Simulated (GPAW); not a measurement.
# A resonance of the As K edge of BAs (F-43m) against bond length

The cell was scaled uniformly, with the atoms at fixed fractional places, and the As K spectrum of atom 1 (4 B at 2.07 Å (tetrahedral, site symmetry -43m) at V × 1) was computed each time (GPAW, PBE, full core hole (charged cell), 12-atom cell with 5.9 Å between holes, 5×5×5 k points, dipole transitions, Gaussian full width 2.14 eV up to 4 eV, rising linearly to 3.5 eV at 25 eV). One of the maxima over 12 eV that can be followed through the series is drawn at random; its energy counts from each run's own zero, the lowest empty level, and is refined by a parabola through three grid points.

| volume | nearest distance R (Å) | maximum (eV) |
| --- | --- | --- |
| V × 0.94 | 2.026 | 15.44 |
| V × 0.97 | 2.048 | 14.94 |
| V × 1 | 2.069 | 14.46 |
| V × 1.03 | 2.089 | ? |
| V × 1.06 | 2.109 | 13.59 |

A scattering resonance should follow E = a + b/R². Fit this to the given rows and predict the maximum at V × 1.03.

With x = 1/R²: 0.24362, 0.23842, 0.23360 and 0.22483 Å⁻², mean 0.23512; the mean of E is 14.608 eV. Σ(x − x̄)(E − Ē) = 0.01887 and Σ(x − x̄)² = 0.0001913, so b = 98.6 eV Å² and a = 14.608 − 98.6 × 0.23512 = -8.58 eV. The line passes the given rows within 0.01 eV. At R = 2.089 Å, x = 0.22915 and E = 14.02 eV. The run gives 14.02 eV: the interpolation misses by -0.00 eV, against a total move of 1.85 eV over the series. The offset a shouldn't be read as the rule's energy origin: the zero itself moves with volume. Over so small a range of R any smooth trend fits this form. The script folds with a Gaussian, whereas the core hole's own line is a Lorentzian, so the onset is too steep and the first peak too high. The holes are only 5.9 Å apart, so the shape is probably not converged with cell size; no larger cell was run here.

Measured cost of this study's runs, whether or not they are used above (GPAW, PBE, BAs, cutoff 430 eV), all on 4 MPI ranks of Arm Neoverse V2, shared host:

| run | atoms | k-mesh | spectrum's k-mesh | empty bands | core hole | wall time |
| --- | --- | --- | --- | --- | --- | --- |
| SCF | 2 | 9×9×9 | – | – | – | 3.8 s |
| core-level spectrum | 12 | 4×3×4 | 5×5×5 | 100 | FCH | 76 s |
| core-level spectrum | 12 | 4×3×4 | 5×5×5 | 94 | FCH | 68 s |
| core-level spectrum | 12 | 4×3×4 | 5×5×5 | 97 | FCH | 71 s |
| core-level spectrum | 12 | 4×3×4 | 5×5×5 | 103 | FCH | 2.1 min |
| core-level spectrum | 12 | 4×3×4 | 5×5×5 | 106 | FCH | 2.2 min |

[Hosts, paths, dates, database ids (printed as entryN), source tags and the programs' standing remarks are cut or masked in the printed files.]

[Lists of maxima count a maximum above −3 eV only where it reaches 4 % of the highest in the window and stands out from its surroundings by 2 % of it (1.5 % where it reaches 55 %); shoulders and weaker maxima are passed over, and of the rest the first, up to two pre-edge ones and the few strongest are named.]
